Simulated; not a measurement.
# Sc_Si (0) in a 108-atom cell of SiC (P6_3mc)

One charge state (0) of a substitutional impurity in SiC (P6_3mc), run in a cell of 108 host atoms with 1 Si taken out and 1 Sc put in.

Program: an electronic-structure code. Level of theory: plane-wave PAW DFT, r2SCAN; relaxation and single points of a defect supercell. Results are calculated unless marked as measured.

**1. The starting structure**

The cell holds 108 atoms: 53 Si, 54 C and 1 Sc. Cell: a = 9.236 Å, b = 9.236 Å, c = 15.108 Å, α = 90.0°, β = 90.0°, γ = 120.0°. It derives from SiC (space group P6_3mc). Nearest the centre at fractional (0.667, 0.667, 0.500): Sc101 at 0.00 Å, C71 at 1.89 Å, C107 at 1.89 Å, C59 at 1.89 Å, C104 at 1.89 Å, Si77 at 3.08 Å, Si53 at 3.08 Å, Si5 at 3.08 Å.

The host's dielectric constants go in as inputs: (7.09, 7.09, 7.35) for the electrons alone, (10.43, 10.43, 10.95) with the ions, computed on the host (DFPT, PBEsol, on the r2SCAN cell), and a cell off the functional's own equilibrium shifts the ionic part.

The cell's shortest repeat is 9.2 Å.

The run is spin-polarised, with the moment locked to 1 μB.

**2. Geometry, r2SCAN**

Random displacements of about 0.05 Å break the site symmetry at the start, so that the relaxation can reach a distorted minimum if there is one. Forces are taken at one point at (¼, ¼, ¼). The electron count is odd, so at least one spin is unpaired; this run locks the moment at 1 μB.

File q0_M1.relax/input.yaml:

```yaml
crystal:
  lattice:
    - [3.07866498, 0.0, 0.0]
    - [-1.53933249, 2.66620208, 0.0]
    - [0.0, 0.0, 15.1078644]
  atoms:
    - { symbol: Si, position: [0.33333333, 0.66666667, 0.8329854] }
    - { symbol: Si, position: [0.66666667, 0.33333333, 0.3329854] }
    - { symbol: Si, position: [0.66666667, 0.33333333, 0.66650102] }
    - { symbol: Si, position: [0.33333333, 0.66666667, 0.16650102] }
    - { symbol: Si, position: [0.0, 0.0, 0.49972248] }
    - { symbol: Si, position: [0.0, 0.0, 0.99972248] }
    - { symbol: C, position: [0.0, 0.0, 0.87436694] }
    - { symbol: C, position: [0.0, 0.0, 0.37436694] }
    - { symbol: C, position: [0.33333333, 0.66666667, 0.70799668] }
    - { symbol: C, position: [0.66666667, 0.33333333, 0.20799668] }
    - { symbol: C, position: [0.66666667, 0.33333333, 0.54152848] }
    - { symbol: C, position: [0.33333333, 0.66666667, 0.04152848] }
  supercell: [3, 3, 1]
  defects: [{ substitution: { at: 100, symbol: Sc } }]
basis:
  ecutwfc: 500
  xc_grid: 2
hamiltonian:
  xc: r2scan
  pseudopotentials: { kind: paw, paw: { folder: soft_1 } }
kpoints:
  mp_grid: { grid: [1, 1, 1], shift: [0.25, 0.25, 0.25] }
magnetization:
  spin_polarized: true
  initial_magnetization: 1
  spin_locking: { lock_magnetization: hard }
scf:
  occupations: { method: fixed }
  max_iter: 60
output:
  forces: true
  charged_corrections:
    epsilon: [7.09, 7.09, 7.35]
    static_epsilon: [10.43, 10.43, 10.95]
relax:
  f_tol: 0.02
  max_steps: 80
  random_displacement: { amplitude: 0.05, seed: 6259 }
checkpoint:
  write: "../q0_M1.relax.run"
  compress: false
  write_wavefunctions: true
  write_every: 100000
```

On the command line:

```console
dft run input.yaml --threads 4 --pin off --max-ram 15073MiB --backend cpu --events-out ev --progress --plain --runs-dir out
```

Numbers of over 12 decimals in the logs are rounded to 6 here.

The log of the run:

```text
[... repeated set-up lines and file paths are left out, and long positions are rounded to six places ...]
Warning: This run holds its total moment fixed (magnetization.spin_locking.lock_magnetization: hard) and mixes its density by anderson or broyden (scf.mixing.algorithm, typed or taken by auto). [...]
Engine: dft, aarch64-unknown-linux-gnu
Pseudopotentials: kind: paw
Pseudopotential: Si, paw, valence charge 4, recommended cutoff 500 eV (meta_gga), soft_1/Si.paw
Pseudopotential: C, paw, valence charge 4, recommended cutoff 500 eV (meta_gga), soft_1/C.paw
Pseudopotential: Sc, paw, valence charge 11, recommended cutoff 500 eV (meta_gga), soft_1/Sc.paw
Functional definition: r2SCAN
  parameter k0 = 0.174
  parameter k1 = 0.065
  parameter a1 = 4.9479
  exchange = r2scan_x(k0 = k0, k1 = k1, a1 = a1)
  correlation = r2scan_c
Crystal: 108 atoms, lattice volume = 1116.095 Å³
Basis set: ecut = 500 eV, 28399 PW (Γ), exchange–correlation on 144×144×240 points (8 copies of the dense FFT grid, shifted against one another)
Bands: 328, of which v1, the nominal top of the filled ones, is band 220 counted from 1 (219 counted from 0)
Symmetry: 1 space group operations
k-points: 1
Non-local potential: Si, projectors of the file, l = 0: 2, l = 1: 2, l = 2: 1
Non-local potential: C, projectors of the file, l = 0: 2, l = 1: 2, l = 2: 1
Non-local potential: Sc, projectors of the file, l = 0: 3, l = 1: 2, l = 2: 3, l = 3: 1
PAW form: soft (Blöchl's): semilocal exchange-correlation on the pseudo side does not see the compensation charge
PAW frozen core: Si, regenerated for the run's functional (the file was generated under x = pbe(κ = 0.804, μ = 0.219515), c = pbe(β = 0.066725))
PAW frozen core: C, regenerated for the run's functional (the file was generated under x = pbe(κ = 0.804, μ = 0.219515), c = pbe(β = 0.066725))
PAW frozen core: Sc, regenerated for the run's functional (the file was generated under x = pbe(κ = 0.804, μ = 0.219515), c = pbe(β = 0.066725))
PAW one-centre angular grid: Si, 302 points (default); XC on 160 Gauss nodes
PAW one-centre angular grid: C, 302 points (default); XC on 219 of its mesh's 2255 points in the sphere
PAW one-centre angular grid: Sc, 590 points (default); XC on 224 Gauss nodes
Initial density: superposition of atomic densities (chi_scale 0.1, normalization cell, long waves kept (reshape's long-wave potential 0.46 eV rms))
Starting moments: Σ|m| = 1 μB on 108 of 108 sites
Initial wavefunctions: pseudopotential atomic-orbital guess
Functional: x = r2scan, c = r2scan; τ floored in thin density (d = 2e-4 eV/Å³)
SCF iter   1: F=—  HF=-49709.747342 eV  |F-HF|=—  |Δ(HF+E_count)|=         —  Δρ=7.28e-2 (↑7.28e-2 ↓7.22e-2)  dr2=3.23e2  dr2_τ=7.55e0  dr2_m=3.04e-2  M=1.000 μB ∫|m|=1.011 μB  β_m=1.20  ethr=3.10e-3  ⟨swp⟩=4.0  Hψ=2230  notcnv=0  defer=212
preconditioner: auto → Resta (q_TF=auto, 2.335 Å⁻¹)  ε∞=3.9  [insulator: Δε(μ)=0.272 eV  Ē_g=13.470 eV  n_scr=244 (ndim 8)  ℏωp=23.1 eV  f_vac=0.000  ε∞_Penn≈3.9]
spin=Collinear: Resta preconditioning applied to the charge; magnetization (m = ρ↑ − ρ↓) channel mixes plain (no charge-response kernel on spin).
SCF iter   2: F=—  HF=-49647.374734 eV  |F-HF|=—  |Δ(HF+E_count)|=    6.24e1  Δρ=4.25e-2 (↑4.25e-2 ↓4.24e-2)  dr2=1.07e2  dr2_τ=3.87e-1  dr2_m=7.50e-3  M=1.000 μB ∫|m|=1.168 μB  β_m=1.20  ethr=3.10e-3  ⟨swp⟩=3.0  Hψ=1135  notcnv=0  defer=206  κ⁻¹=1.0e0(r=1)
SCF iter   3: F=—  HF=-49627.942601 eV  |F-HF|=—  |Δ(HF+E_count)|=    1.94e1  Δρ=1.74e-2 (↑1.59e-2 ↓1.74e-2)  dr2=1.02e1  dr2_τ=5.75e-2  dr2_m=1.19e-1  M=1.000 μB ∫|m|=1.414 μB  β_m=1.20  ethr=3.10e-3  ⟨swp⟩=3.5  Hψ=1594  notcnv=0  defer=213  κ⁻¹=6.5e-2(r=2)
SCF iter   4: F=—  HF=-49628.442861 eV  |F-HF|=—  |Δ(HF+E_count)|=   5.00e-1  Δρ=1.21e-2 (↑1.19e-2 ↓1.21e-2)  dr2=4.79e0  dr2_τ=1.95e-2  dr2_m=5.06e-3  M=1.000 μB ∫|m|=1.256 μB  β_m=1.20  ethr=2.31e-3  ⟨swp⟩=1.5  Hψ=673  notcnv=0  defer=212  κ⁻¹=7.4e-3(r=3)
SCF iter   5: F=—  HF=-49628.945735 eV  |F-HF|=—  |Δ(HF+E_count)|=   5.03e-1  Δρ=4.90e-3 (↑4.29e-3 ↓4.90e-3)  dr2=8.28e-1  dr2_τ=7.77e-3  dr2_m=2.34e-2  M=1.000 μB ∫|m|=1.281 μB  β_m=1.20  ethr=1.09e-3  ⟨swp⟩=3.0  Hψ=896  notcnv=0  defer=212  κ⁻¹=1.1e-3(r=4)
SCF iter   6: F=—  HF=-49629.024710 eV  |F-HF|=—  |Δ(HF+E_count)|=   7.90e-2  Δρ=4.03e-3 (↑2.86e-3 ↓4.03e-3)  dr2=5.66e-1  dr2_τ=2.76e-3  dr2_m=1.58e-2  M=1.000 μB ∫|m|=1.225 μB  β_m=1.20  ethr=1.89e-4  ⟨swp⟩=2.5  Hψ=896  notcnv=0  defer=212  κ⁻¹=4.4e-4(r=5)
SCF iter   7: F=—  HF=-49629.010042 eV  |F-HF|=—  |Δ(HF+E_count)|=   1.47e-2  Δρ=2.07e-3 (↑2.07e-3 ↓1.99e-3)  dr2=1.60e-1  dr2_τ=9.20e-4  dr2_m=6.73e-4  M=1.000 μB ∫|m|=1.187 μB  β_m=1.20  ethr=1.29e-4  ⟨swp⟩=3.0  Hψ=894  notcnv=0  defer=213  κ⁻¹=4.1e-4(r=6)
SCF iter   8: F=—  HF=-49629.051597 eV  |F-HF|=—  |Δ(HF+E_count)|=   4.16e-2  Δρ=3.45e-3 (↑7.49e-4 ↓3.45e-3)  dr2=3.30e-1  dr2_τ=3.90e-3  dr2_m=3.31e-2  M=1.000 μB ∫|m|=1.201 μB  β_m=1.20  ethr=3.64e-5  ⟨swp⟩=3.0  Hψ=897  notcnv=0  defer=213  κ⁻¹=5.9e-5(r=7)
SCF iter   9: F=—  HF=-49629.052050 eV  |F-HF|=—  |Δ(HF+E_count)|=   4.53e-4  Δρ=2.66e-3 (↑6.23e-4 ↓2.66e-3)  dr2=2.01e-1  dr2_τ=2.15e-3  dr2_m=1.87e-2  M=1.000 μB ∫|m|=1.191 μB  β_m=1.20  ethr=3.64e-5  ⟨swp⟩=2.0  Hψ=674  notcnv=0  defer=213  κ⁻¹=9.2e-6(r=8)
SCF iter  10: F=—  HF=-49629.049004 eV  |F-HF|=—  |Δ(HF+E_count)|=   3.05e-3  Δρ=1.52e-3 (↑4.85e-4 ↓1.52e-3)  dr2=6.55e-2  dr2_τ=7.36e-4  dr2_m=5.91e-3  M=1.000 μB ∫|m|=1.181 μB  β_m=1.20  ethr=3.64e-5  ⟨swp⟩=2.5  Hψ=892  notcnv=0  defer=213  κ⁻¹=1.4e-5(r=8)
SCF iter  11: F=—  HF=-49629.049744 eV  |F-HF|=—  |Δ(HF+E_count)|=   7.40e-4  Δρ=6.67e-4 (↑2.73e-4 ↓6.67e-4)  dr2=9.91e-3  dr2_τ=1.52e-4  dr2_m=1.23e-3  M=1.000 μB ∫|m|=1.182 μB  β_m=1.20  ethr=1.49e-5  ⟨swp⟩=3.0  Hψ=1009  notcnv=0  defer=213  κ⁻¹=1.7e-4(r=8)
SCF iter  12: F=—  HF=-49629.050011 eV  |F-HF|=—  |Δ(HF+E_count)|=   2.67e-4  Δρ=4.45e-4 (↑2.16e-4 ↓4.45e-4)  dr2=4.78e-3  dr2_τ=5.55e-5  dr2_m=4.33e-4  M=1.000 μB ∫|m|=1.183 μB  β_m=1.20  ethr=2.26e-6  ⟨swp⟩=2.0  Hψ=992  notcnv=0  defer=213  κ⁻¹=5.7e-5(r=8)
SCF iter  13: F=—  HF=-49629.050192 eV  |F-HF|=—  |Δ(HF+E_count)|=   1.81e-4  Δρ=1.60e-4 (↑1.50e-4 ↓1.60e-4)  dr2=6.19e-4  dr2_τ=5.86e-6  dr2_m=1.47e-5  M=1.000 μB ∫|m|=1.183 μB  β_m=1.20  ethr=1.09e-6  ⟨swp⟩=2.5  Hψ=891  notcnv=0  defer=213  κ⁻¹=7.9e-5(r=8)
SCF iter  14: F=—  HF=-49629.050389 eV  |F-HF|=—  |Δ(HF+E_count)|=   1.97e-4  Δρ=1.57e-4 (↑8.33e-5 ↓1.57e-4)  dr2=5.63e-4  dr2_τ=6.80e-6  dr2_m=5.22e-5  M=1.000 μB ∫|m|=1.184 μB  β_m=1.20  ethr=1.41e-7  ⟨swp⟩=2.5  Hψ=891  notcnv=0  defer=213  κ⁻¹=3.8e-5(r=8)
[...]
relax step   3: F+E_penalty+E_count = -49634.29916892 eV  Δ(F+E_penalty+E_count) = -1.036e0 eV  max|allowed force component| = 9.035e-1 eV/Å  Δτ_max = 0.2000 Å  (9 SCF iters, dr2 threshold 1.00e-4 eV, accepted)
relax step   4: F+E_penalty+E_count = -49634.48111773 eV  Δ(F+E_penalty+E_count) = -1.819e-1 eV  max|allowed force component| = 1.784e-1 eV/Å  Δτ_max = 0.0675 Å  (9 SCF iters, dr2 threshold 6.17e-5 eV, accepted)
relax step   5: F+E_penalty+E_count = -49634.49144070 eV  Δ(F+E_penalty+E_count) = -1.032e-2 eV  max|allowed force component| = 7.390e-2 eV/Å  Δτ_max = 0.0185 Å  (9 SCF iters, dr2 threshold 1.99e-6 eV, accepted)
relax step   6: F+E_penalty+E_count = -49634.52215947 eV  Δ(F+E_penalty+E_count) = -3.072e-2 eV  max|allowed force component| = 1.898e-1 eV/Å  Δτ_max = 0.0885 Å  (12 SCF iters, accepted)
relax step   7: F+E_penalty+E_count = -49634.54596869 eV  Δ(F+E_penalty+E_count) = -2.381e-2 eV  max|allowed force component| = 1.320e-1 eV/Å  Δτ_max = 0.0389 Å  (9 SCF iters, dr2 threshold 6.18e-6 eV, accepted)
relax step   8: F+E_penalty+E_count = -49634.48711032 eV  Δ(F+E_penalty+E_count) = +5.886e-2 eV  max|allowed force component| = 5.345e-1 eV/Å  Δτ_max = 0.1094 Å  (9 SCF iters, dr2 threshold 8.43e-6 eV, rejected (line search))
relax step   9: F+E_penalty+E_count = -49634.55531068 eV  Δ(F+E_penalty+E_count) = -9.342e-3 eV  max|allowed force component| = 5.256e-2 eV/Å  Δτ_max = 0.0309 Å  (11 SCF iters, accepted)
relax step  10: F+E_penalty+E_count = -49634.55608926 eV  Δ(F+E_penalty+E_count) = -7.786e-4 eV  max|allowed force component| = 1.689e-2 eV/Å  Δτ_max = 0.0125 Å  (9 SCF iters, dr2 threshold 4.38e-7 eV, accepted)
iter 1 solved again at ethr=4.41e-12 eV; its pass at ethr=3.10e-3 eV (dr2=1.94e-8 eV) is discarded
SCF iter   1: F=—  HF=-49634.556089 eV  |F-HF|=—  |Δ(HF+E_count)|=         —  Δρ=8.72e-7 (↑7.59e-7 ↓8.72e-7)  dr2=1.94e-8  dr2_τ=2.21e-10  dr2_m=5.71e-10  M=1.000 μB ∫|m|=1.183 μB  β_m=1.20  ethr=4.41e-12  ⟨swp⟩=1.0  Hψ=1478  notcnv=0  defer=206
SCF iter   2: F=-49634.556089 eV  HF=-49634.556089 eV  |F-HF|=3.25e-9  |Δ(HF+E_count)|=   5.79e-9  Δρ=6.13e-7 (↑5.66e-7 ↓6.13e-7)  dr2=1.08e-8  dr2_τ=8.11e-11  dr2_m=7.11e-11  M=1.000 μB ∫|m|=1.183 μB  ethr=4.41e-12  ⟨swp⟩=1.5  Hψ=1457  notcnv=0
SCF 11 converged in 2 iterations: F = -49634.556089 eV  dr2 = 1.08e-8
relax step  11: F+E_penalty+E_count = -49634.55608926 eV  Δ(F+E_penalty+E_count) = -3.376e-9 eV  max|allowed force component| = 1.689e-2 eV/Å  Δτ_max = 0.0000 Å  (2 SCF iters, accepted)
NSCF: frozen V_eff on 1 k-points
the band table was solved once a step of the walk had ended and its energy, with any forces and stress, was formed, with the checks that follow a solve (3408 applications of the Hamiltonian). They found nothing against the state; [...]
iter 1 solved again at ethr=2.45e-12 eV; its pass at ethr=3.10e-3 eV (dr2=1.08e-8 eV) is discarded
SCF iter   1: F=—  HF=-49634.556089 eV  |F-HF|=—  |Δ(HF+E_count)|=         —  Δρ=6.13e-7 (↑5.66e-7 ↓6.13e-7)  dr2=1.08e-8  dr2_τ=8.11e-11  dr2_m=7.17e-11  M=1.000 μB ∫|m|=1.183 μB  β_m=1.20  ethr=2.45e-12  ⟨swp⟩=2.0  Hψ=2228  notcnv=0
SCF iter   2: F=-49634.556089 eV  HF=-49634.556089 eV  |F-HF|=2.74e-9  |Δ(HF+E_count)|=   2.57e-9  Δρ=4.38e-7 (↑4.28e-7 ↓4.38e-7)  dr2=5.42e-9  dr2_τ=4.24e-11  dr2_m=5.17e-12  M=1.000 μB ∫|m|=1.183 μB  ethr=2.45e-12  ⟨swp⟩=2.5  Hψ=1117  notcnv=0
SCF 12 converged in 2 iterations: F = -49634.556089 eV  dr2 = 5.42e-9
NSCF: frozen V_eff on 1 k-points
the band table was solved once a step of the walk had ended and its energy, with any forces and stress, was formed, with the checks that follow a solve (2107 applications of the Hamiltonian). They found nothing against the state; [...]
SCF converged after 2 iterations
Stability not checked: this state was not tested for a lower state beside it, because the mixer in use, unlike msr1, does not test its closes by its own steps (another_mixer; see scf.mixing.algorithm and scf.lower_state_search)
Magnetization: 1.0000 μB (220.0000 up, 219.0000 down)
Absolute magnetization: 1.1858 μB (∫|ρ↑−ρ↓|, with the PAW one-centre terms)
Spin contamination: 0.0064 ħ² per cell (⟨S²⟩ above its minimum at these occupations)
Per-site moments (μB) at R_I (Å): [(-1.4266356848584267e-5, 0.775919), (2.6812238604206535e-6, 0.776825), (-9.431549016803628e-5, 0.777313), [... 105 left out ...]
Free energy (F): -49634.556089 eV
Harris-Foulkes:  -49634.556089 eV  (|F-HF|=2.74e-9)
Internal energy: -49634.556089 eV  (E = F + TS)
E sigma→0 (E₀):  -49634.556089 eV
Fermi energy:    9.414799 (↑ 9.353479, ↓ 9.414799) eV
--- Per-component energies (eV) ---
  E_band       = 1224.722966
  E_kinetic    = 7392.530199
  E_local      = -6144.558438  (includes V_loc(G=0)·N_el)
  E_nonlocal   = 2503.028257
  E_hartree    = 2144.592431
  E_xc         = -5512.308226
  E_vxc        = -6433.224677  (∫ρ·V_xc dr)
  E_paw        = -33956.401278  (= ΣΔE_a)
  E_vpaw       = -683.964075  (= ΣTr[D̂ρ^β])
  E_aug_tail   = 0.000801  (compensation charges beyond the density's cutoff)
  E_vtau       = 301.726025  (kinetic-family band-sum trace: ∫τ·v_τ [+ j·A + Jᵃ·Aᵃ] dr)
  E_ewald      = -16055.812602
  E_core_change = -5.627235  (= ΣΔE_core)
  E_smearing   = -0.000000  (= −TS)
  E_closure    = 0.000000  (closes the sum)
  Σ components = -49634.556089   (vs F -49634.556089, Δ=0.00e0)
--- Forces (eV/Å), atoms counted from 1 ---
  atom   1  Si    -0.00135208    -0.00057268    -0.00174248
  atom   2  Si    -0.00049699    -0.00332258     0.00242620
  [... 2 atoms left out ...]
  atom   5  Si    -0.00074323     0.00959432    -0.00588867
  [... 47 atoms left out ...]
  atom  53  Si     0.00298633     0.00113108    -0.00186110
  [... 5 atoms left out ...]
  atom  59  C     -0.00266510     0.00265851     0.00086396
  [... 5 atoms left out ...]
  atom  65  Si     0.00405766     0.01555116     0.00664559
  [... 5 atoms left out ...]
  atom  71  C      0.01182318    -0.00399216    -0.00948404
  [... 5 atoms left out ...]
  atom  77  Si    -0.01315692    -0.01218290     0.00805464
  [... 11 atoms left out ...]
  atom  89  Si    -0.00324398    -0.00727436     0.00180636
  [... 11 atoms left out ...]
  atom 101  Sc     0.00451071    -0.00708192    -0.00684047
  [... 2 atoms left out ...]
  atom 104  C     -0.00206592     0.00507655     0.00080199
  [... 2 atoms left out ...]
  atom 107  C      0.00141302     0.00609284     0.00459426
  [... 1 atom left out ...]
  max |Σ_I F_I| component: 5.09e-2 eV/Å
--- Band table (eV) ---
  k-point 0 ↑: bands = ["-40.1386", "-18.0698", "-17.9544", "-17.9071", [... 320 left out ...] "18.1339", "18.1672", "18.1900", "18.2304"]
  k-point 0 ↓: bands = ["-40.0156", "-17.8681", "-17.8539", "-17.8082", [... 320 left out ...] "18.1442", "18.1740", "18.1999", "18.2371"]
--- Relaxed structure (11 steps of the walk, 10 accepted, 0 SCFs on fresh bases) ---
  F+E_penalty+E_count = -49634.55608926 eV   max|allowed force component| = 1.689e-2 eV/Å
  atoms:
    - { symbol: Si, position: [0.112002, 0.222586, 0.832835] }
    - { symbol: Si, position: [0.222492, 0.112259, 0.332378] }
    [... 2 atoms left out ...]
    - { symbol: Si, position: [0.002832, 0.000880, 0.499811] }
    [... 47 atoms left out ...]
    - { symbol: Si, position: [0.333731, 0.331803, 0.499837] }
    [... 5 atoms left out ...]
    - { symbol: C, position: [0.547159, 0.426149, 0.545653] }
    [... 5 atoms left out ...]
    - { symbol: Si, position: [0.325979, 0.665902, 0.498452] }
    [... 5 atoms left out ...]
    - { symbol: C, position: [0.535551, 0.799033, 0.549203] }
    [... 5 atoms left out ...]
    - { symbol: Si, position: [0.668681, 0.008612, 0.498476] }
    [... 11 atoms left out ...]
    - { symbol: Si, position: [0.666898, 0.335397, 0.499485] }
    [... 11 atoms left out ...]
    - { symbol: Sc, position: [0.659912, 0.674482, 0.500039] }
    [... 2 atoms left out ...]
    - { symbol: C, position: [0.666766, 0.668110, 0.362117] }
    [... 2 atoms left out ...]
    - { symbol: C, position: [0.908522, 0.787503, 0.545618] }
    [... 1 atom left out ...]
```

Wall time 15 min (4 threads of Arm Neoverse V1, shared host); peak memory 5.4 GiB.

Step by step:

```
step  energy less that of the first step (eV)  largest force component (eV/Å)
   1                                   0.0000                          5.7064
   2                                  -4.2130                          1.5689
   3                                  -5.2487                          0.9035
   4                                  -5.4307                          0.1784
   5                                  -5.4410                          0.0739
   6                                  -5.4717                          0.1898
   7                                  -5.4955                          0.1320
   8                                  -5.4366                          0.5345
   9                                  -5.5048                          0.0526
  10                                  -5.5056                          0.0169
  11                                  -5.5056                          0.0169
```

Relaxation step 8 was tried and not accepted.

The atoms that moved most (Å, from the sites as typed, ahead of the random displacement, the mean shift of all atoms taken out):

```
 atom      dx      dy      dz  length
  C71  -0.282   0.162   0.118   0.346
 C104  -0.005   0.004  -0.183   0.183
 C107   0.138   0.070   0.064   0.167
  C59   0.008  -0.154   0.064   0.167
Sc101  -0.097   0.055   0.007   0.112
 Si63  -0.025   0.014   0.070   0.075
 Si65  -0.063  -0.014  -0.017   0.067
 Si77  -0.020   0.061  -0.017   0.067
```

The largest force component ends at 0.0169 eV/Å, within the tolerance of 0.02 eV/Å. The energy fell by 5.51 eV, counted from the randomly displaced start.

Neighbours of Sc101 at the end:

```
atom  distance (Å)
C104         2.086
 C59         2.105
C107         2.107
 C71         2.125
Si65         3.045
Si77         3.046
Si62         3.064
Si63         3.089
Si53         3.092
 Si5         3.094
Si51         3.135
Si99         3.135
```

(Part 1 of 2 ends here.)

[Logs are printed without paths, hosts, clocks, repeated set-up lines and the standing remarks that a program may print on its own settings, such as how far it seeks lower states.]

[Hosts, paths, dates, database ids (printed as entryN), source tags and the programs' standing remarks are cut or masked in the printed files.]

[A defect's name tells the site on which it was built; relaxed atoms can leave that site.]

[For some hosts the program warned that the k-mesh of the response run may be too coarse for force constants and the static dielectric constant; such warnings are not shown here.]
